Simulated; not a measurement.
# Quasiparticle gap of FeAs2 (Lollingite), part 3 of 3

Aim: the quasiparticle gap of FeAs2 (Lollingite), starting from r2SCAN.

r2SCAN, then G0W0 on it, plane waves, PAW. Known limits of the many-body steps: finite bands, screening cutoff and k mesh; no spin-orbit coupling in G0W0; no spin polarisation.

So far. Step 2 (The r2SCAN band structure): Over mesh and path the gap is 0.533 eV, from k = (0.000, 0.500, 0.200) to k = (0.000, 0.000, 0.250). The least direct gap found is 0.693 eV, at k = (0.000, 0.250, 0.250). Step 3 (The quasiparticle correction): Over all 36 irreducible mesh points the G0W0 gap is 0.566 eV, from k = (0.000, 0.250, 0.167) to k = (0.000, 0.000, 0.167). The r2SCAN gap of this run on the mesh is 0.598 eV.

In doubt: one-shot GW on d or f shells is unsure (step 3), so the values of those runs are not to be relied on; masses and optical values from hybrid runs of this build are listed as unsure (in some of the runs), which bears on the screening that GW takes from such a start.

## Step 4: Spin-orbit coupling

This run has two-component orbitals with spin-orbit coupling.

This step: DFT, r2SCAN with spin-orbit coupling, plane waves, PAW; PAW set soft_1.

File input.yaml:

```yaml
crystal:
  lattice:
    - [5.3012, 0.0, 0.0]
    - [0.0, 5.9858, 0.0]
    - [0.0, 0.0, 2.8822]
  atoms:
    - { symbol: Fe, position: [0.0, 0.0, 0.0] }
    - { symbol: Fe, position: [0.5, 0.5, 0.5] }
    - { symbol: As, position: [0.1763, 0.3624, 0.0] }
    - { symbol: As, position: [0.8237, 0.6376, 0.0] }
    - { symbol: As, position: [0.6763, 0.1376, 0.5] }
    - { symbol: As, position: [0.3237, 0.8624, 0.5] }
kpoints:
  mp_grid: { grid: [4, 4, 8] }
  band_path:
    path:
      - [0.0, 0.0, 0.0]
      - [0.5, 0.0, 0.0]
      - [0.5, 0.5, 0.0]
      - [0.0, 0.5, 0.0]
      - [0.0, 0.0, 0.5]
      - [0.5, 0.0, 0.5]
      - [0.5, 0.5, 0.5]
      - [0.0, 0.5, 0.5]
      - [0.0, 0.5, 0.2]
      - [0.0, 0.0, 0.25]
      - [0.0, 0.25, 0.25]
    npoints: 1
hamiltonian:
  xc: r2scan
  pseudopotentials: { kind: paw_fr, paw: { folder: soft_1 } }
scf:
  occupations: { method: fermi_dirac, width: 0.02 }
  n_extra_bands: 12
magnetization:
  noncollinear: true
  spin_orbit: true
output:
  eigenvalues: true
```

The run is started by

```sh
$ dft run input.yaml --threads 4 --pin off --max-ram 138240MiB --backend cuda --events-out ev --progress --plain --runs-dir out --devices 1 --max-vram 26GiB
```

Numbers of over 12 decimals in the logs are rounded to 6 here.

The log of the run:

```text
[...]
GPUs: using 1 of 1 available (devices: 1).
[...]
non-collinear run that drives no moment, with spin-orbit: no starting moment large enough to seed its density (crystal.atoms[].spin), no starting occupations that ask for one, no magnetisation constraint and no magnetic field, so the semilocal B_xc is pinned to zero
[...]
GPU FFT provider: cuFFT
GPU libraries: cuBLAS 13.8.2, cuFFT 12.4.0, cuSOLVER 12.3.4
Crystal: 6 atoms, lattice volume = 91.458 Å³
Basis set: ecut = 500 eV, 2321 PW (Γ), exchange–correlation on 160×180×96 points (64 copies of the dense FFT grid, shifted against one another)
Bands: 104, of which v1, the nominal top of the filled ones, is band 92 counted from 1 (91 counted from 0)
Symmetry: 8 space group operations + 8 with time reversal
[...]
k-points: 45 of 128
Projection manifold: j_resolved (fully-relativistic pseudo-atomic orbitals)
[...]
GPU buffer pool allocated for 43200 grid points (all kernels)
[...]
SCF iter   1: F=—  HF=-28425.541341 eV  |F-HF|=—  |Δ(HF+E_count)|=         —  Δρ=2.87e-1  dr2=9.95e1  dr2_τ=2.86e-1  dr2_m=0.00e0 (ungated)  ethr=3.10e-3  |M|=0.00e0 ∫|m|=0.00e0 μB  |m|>n=0.0e0 m-floor=0.0e0 τ_xc=0.0e0  β_m=0.30  ⟨swp⟩=5.2  Hψ=9796  notcnv=0  defer=2
[...]
spin=Noncollinear: Resta preconditioning applied to the charge; magnetization (m_x, m_y, m_z) channels mix plain (no charge-response kernel on spin).
SCF iter   2: F=—  HF=-28424.034082 eV  |F-HF|=—  |Δ(HF+E_count)|=    1.51e0  Δρ=2.99e-1  dr2=6.98e1  dr2_τ=4.31e-1  dr2_m=0.00e0 (ungated)  ethr=3.10e-3  |M|=0.00e0 ∫|m|=0.00e0 μB  |m|>n=0.0e0 m-floor=0.0e0 τ_xc=0.0e0  β_m=0.23  ⟨swp⟩=4.1  Hψ=5611  notcnv=0  defer=222
[...]
SCF iter  12: F=-28416.441734 eV  HF=-28416.441734 eV  |F-HF|=1.27e-8  |Δ(HF+E_count)|=   1.29e-8  Δρ=4.51e-6  dr2=1.45e-8  dr2_τ=4.49e-11  dr2_m=0.00e0 (ungated)  ethr=8.36e-11  |M|=0.00e0 ∫|m|=0.00e0 μB  |m|>n=0.0e0 m-floor=0.0e0 τ_xc=0.0e0  ⟨swp⟩=1.0  Hψ=6141  notcnv=0
SCF 1 converged in 12 iterations: F = -28416.441734 eV  dr2 = 1.45e-8
[...]
SCF converged after 12 iterations
Magnetization: |M| = 0.0000 μB,  M = (+0.0000, +0.0000, +0.0000) μB
Absolute magnetization: 0.0000 μB (∫|m|)
  site 0: m = (+0.0000, +0.0000, +0.0000) μB, |m| = 0.0000 μB  (R = 0.97 Å)
  site 1: m = (+0.0000, +0.0000, +0.0000) μB, |m| = 0.0000 μB  (R = 0.97 Å)
  site 2: m = (+0.0000, +0.0000, +0.0000) μB, |m| = 0.0000 μB  (R = 0.97 Å)
  site 3: m = (+0.0000, +0.0000, +0.0000) μB, |m| = 0.0000 μB  (R = 0.97 Å)
  site 4: m = (+0.0000, +0.0000, +0.0000) μB, |m| = 0.0000 μB  (R = 0.97 Å)
  site 5: m = (+0.0000, +0.0000, +0.0000) μB, |m| = 0.0000 μB  (R = 0.97 Å)
Free energy (F): -28416.441734 eV
[...]
Internal energy: -28416.441734 eV  (E = F + TS)
E sigma→0 (E₀):  -28416.441734 eV
Entropy (-TS):   -0.000000 eV (-0.000 meV/atom)
Fermi energy:    14.023709 eV
[...]
--- Band table (eV; the first three rows and the last of 45) ---
  k-point 0: bands = [... 88 lower, 13.5761, 13.5761, 13.6965, 13.6965, 15.7290, 15.7290, 16.4952, 16.4952, ... 8 higher]
  k-point 1: bands = [... 88 lower, 13.4484, 13.4484, 13.6419, 13.6419, 15.0023, 15.0023, 15.8047, 15.8047, ... 8 higher]
  k-point 2: bands = [... 88 lower, 13.1382, 13.1382, 13.5600, 13.5600, 14.2844, 14.2844, 15.0742, 15.0742, ... 8 higher]
  k-point 44: bands = [... 88 lower, 13.7137, 13.7137, 13.7137, 13.7137, 14.7186, 14.7186, 14.7186, 14.7186, ... 8 higher]
```

The job ended after 11 s (1 × NVIDIA H100 80GB HBM3 (shared by 3 runs) with 4 threads of AMD EPYC 7R13 (Zen 3), shared host; peak memory 1.2 GiB; 27 s of CPU time).

Numbers from this step:

| Quantity | Value |
| --- | --- |
| gap | 0.5209 eV |
| valence top at | k = (0.000, 0.500, 0.200) |
| conduction bottom at | k = (0.000, 0.000, 0.250) |
| least direct gap | 0.6917 eV |

Over mesh and listed points the gap is 0.521 eV, from k = (0.000, 0.500, 0.200) to k = (0.000, 0.000, 0.250). The least direct gap found is 0.692 eV, at k = (0.000, 0.250, 0.250). r2SCAN+SOC against r2SCAN: 0.521 − 0.533 = −0.012 eV, with the same mesh, set of files (read in its fully relativistic form for the spin-orbit run) and cutoff, and both edges at the same k points. The spin-orbit run sees mesh and listed points alone, so its gap is an upper bound: the coupling can move an edge off these points, and the change over the zone, its sign included where it is small, is not known.

## Step 5: Side by side

Each gap is the least one over the points named; times are wall times on shared hosts, not benchmarks. A G0W0 time includes the run's own self-consistent start. Runs with listed points see these and the mesh alone, so an edge that moves elsewhere is missed. Rows marked * are further runs, not shown as steps, whose inputs differ from the G0W0 step on the same start in the columns given; solver thresholds can differ too.

```
       level    mesh       files, cutoff  bands summed, screening                          points  gap (eV)            valence top      conduction bottom  least direct gap (eV)     time
      r2SCAN   4×4×8  soft_1 PAW, 500 eV                        -                   mesh and path     0.533  (0.000, 0.500, 0.200)  (0.000, 0.000, 0.250)                  0.693     26 s
  r2SCAN+SOC   4×4×8  soft_1 PAW, 500 eV                        -          mesh and listed points     0.521  (0.000, 0.500, 0.200)  (0.000, 0.000, 0.250)                  0.692     11 s
G0W0@r2SCAN*   4×4×6   hard PAW, 1060 eV              285, 110 eV  all 36 irreducible mesh points     0.562  (0.000, 0.250, 0.167)  (0.000, 0.000, 0.167)                  0.722  2.1 min
G0W0@r2SCAN*   4×4×6   hard PAW, 1060 eV              589, 190 eV  all 36 irreducible mesh points     0.547  (0.000, 0.250, 0.167)  (0.000, 0.000, 0.167)                  0.727  4.1 min
 G0W0@r2SCAN   4×4×6   hard PAW, 1060 eV              967, 270 eV  all 36 irreducible mesh points     0.566  (0.000, 0.250, 0.167)  (0.000, 0.000, 0.167)                  0.747  7.3 min
G0W0@r2SCAN*  6×4×10   hard PAW, 1060 eV              285, 110 eV  all 72 irreducible mesh points     0.496  (0.000, 0.250, 0.200)  (0.000, 0.000, 0.200)                  0.660    7 min
```

Computed less measured, in eV, for the reports listed at the start; nothing is added to the computed values:

```
                          row  computed (eV)  0.2 eV (2009)
                  r2SCAN, gap          0.533         +0.333
              r2SCAN+SOC, gap          0.521         +0.321
             G0W0@r2SCAN, gap          0.566         +0.366
G0W0@r2SCAN, least direct gap          0.747         +0.547
```

## Step 6: What came out

```
r2SCAN gap over mesh and path                       : 0.533 eV, from k = (0.000, 0.500, 0.200) to k = (0.000, 0.000, 0.250)
G0W0@r2SCAN gap over all 36 irreducible mesh points : 0.566 eV, from k = (0.000, 0.250, 0.167) to k = (0.000, 0.000, 0.167)
r2SCAN+SOC gap over mesh and listed points          : 0.521 eV
GW settings                                         : 4×4×6 mesh, 921 empty bands, screening to 270 eV, hard PAW files
known limits                                        : finite bands, screening cutoff and k mesh; no spin-orbit coupling in G0W0; no spin polarisation
```

Over all 36 irreducible mesh points the G0W0 gap is 0.566 eV, from k = (0.000, 0.250, 0.167) to k = (0.000, 0.000, 0.167). The r2SCAN gap of this run on the mesh is 0.598 eV. Other states bound it: the two that bound the G0W0 gap lie 0.862 eV apart in r2SCAN, so state for state the correction is 0.566 − 0.862 = −0.296 eV, while gap against gap it is 0.566 − 0.598 = −0.032 eV. The valence state moves by 14.781 − 14.254 = +0.527 eV and the conduction state by 15.347 − 15.116 = +0.231 eV, on the run's own scale; with 285 bands the edge states move by +0.863 and +0.562 eV, so the split between the edges depends on the bands and cutoff. Over mesh and path, r2SCAN puts the valence top at k = (0.000, 0.500, 0.200) and conduction bottom at k = (0.000, 0.000, 0.250), where no G0W0 correction was computed. The G0W0 gap over the whole zone is therefore not known from this run; at its settings it can only be equal to or under the 0.566 eV found, and no correction is carried over from another point. For the start itself the gap is 0.533 eV over mesh and path and 0.598 eV on the mesh of the G0W0 run, in runs that differ in mesh (4×4×8 and 4×4×6), files (soft_1 PAW and hard PAW) and plane-wave cutoff (500 eV and 1060 eV). From 285 bands and 110 eV to 967 bands and 270 eV the gap moves by 0.566 − 0.562 = +0.004 eV (rung by rung 0.562, 0.547, 0.566 eV); bands and screening cutoff rise together, so their parts are not told apart. The gap turns back along the series (0.562, 0.547, 0.566 eV), so no line is drawn and the limit is not known. With the 6×4×10 mesh in place of the 4×4×6 mesh and all else as in the G0W0@r2SCAN row with 285 bands, the gap differs by 0.496 − 0.562 = −0.066 eV, and that of the start by 0.550 − 0.598 = −0.048 eV; an edge lies at another k point, so this need not be the shift of one pair of states. G0W0 on other starts in this series, not shown as steps and not all at these settings: 0.915 eV on HSE06 (4×4×6, hard PAW, 589 bands, 190 eV) and 1.089 eV on PBE0 (4×4×6, hard PAW, 589 bands, 190 eV). r2SCAN+SOC against r2SCAN: 0.521 − 0.533 = −0.012 eV, with the same mesh, set of files (read in its fully relativistic form for the spin-orbit run) and cutoff, and both edges at the same k points. The spin-orbit run sees mesh and listed points alone, so its gap is an upper bound: the coupling can move an edge off these points, and the change over the zone, its sign included where it is small, is not known. What spin-orbit coupling does to the G0W0 levels was not computed, so no sum with the G0W0 gap is formed. Against experiment, G0W0@r2SCAN at 0.566 eV lies +0.366 eV from 0.2 eV (2009). The measured 0.2 eV lies under even the r2SCAN+SOC gap of 0.521 eV; these runs do not show why. The differences hold parts that these runs do not separate: finite bands, cutoffs and mesh, points of the zone that were not corrected, the start of G0W0, spin-orbit coupling missing from it, static nuclei, no electron-hole attraction, and what each experiment reads as the gap. How much each gives is not known from the steps shown. For the G0W0 step: the program's warnings for this run: metallic iterate. For the further run with 285 bands on the 4×4×6 mesh, the program warns: metallic iterate. For the further run with 589 bands on the 4×4×6 mesh, the program warns: metallic iterate. For the further run with 285 bands on the 6×4×10 mesh, the program warns: metallic iterate. The G0W0 runs are scalar-relativistic. The runs have no spin polarisation, and the cell holds Fe; whether a magnetic state lies lower is not shown here. Where d states form a band edge, one-shot GW is known to depend on its start; the orbital character of the edges was not analysed here. G0W0 is shown with one set of atomic data (hard PAW), so the error from the files is not known here.

[Paths, hosts, dates, memory and timing lines, banners, echoed tables and standing remarks are left out of the program output.]

[Logs are printed without paths, hosts, clocks, repeated set-up lines and the standing remarks that a program may print on its own settings, such as how far it seeks lower states.]

[Runs of the session that timed out or met a known fault of the program may be left out.]

[Cells called generated may have been cut or substituted from an entry of the Crystallography Open Database or the Materials Project.]

[Hosts, paths, dates, database ids (printed as entryN), source tags and the programs' standing remarks are cut or masked in the printed files.]

[Where an RPA ε∞ is given, it is that of the G0W0 mesh and is not shown converged in it. Names of k-points follow the symmetry that the program found, which can be lower than the space group named. Band edges on a path are those of the sampled points; other points can move an edge, and change direct to indirect where valleys lie close.]

[Hybrid gaps are those of their k-mesh and are not shown converged in it.]
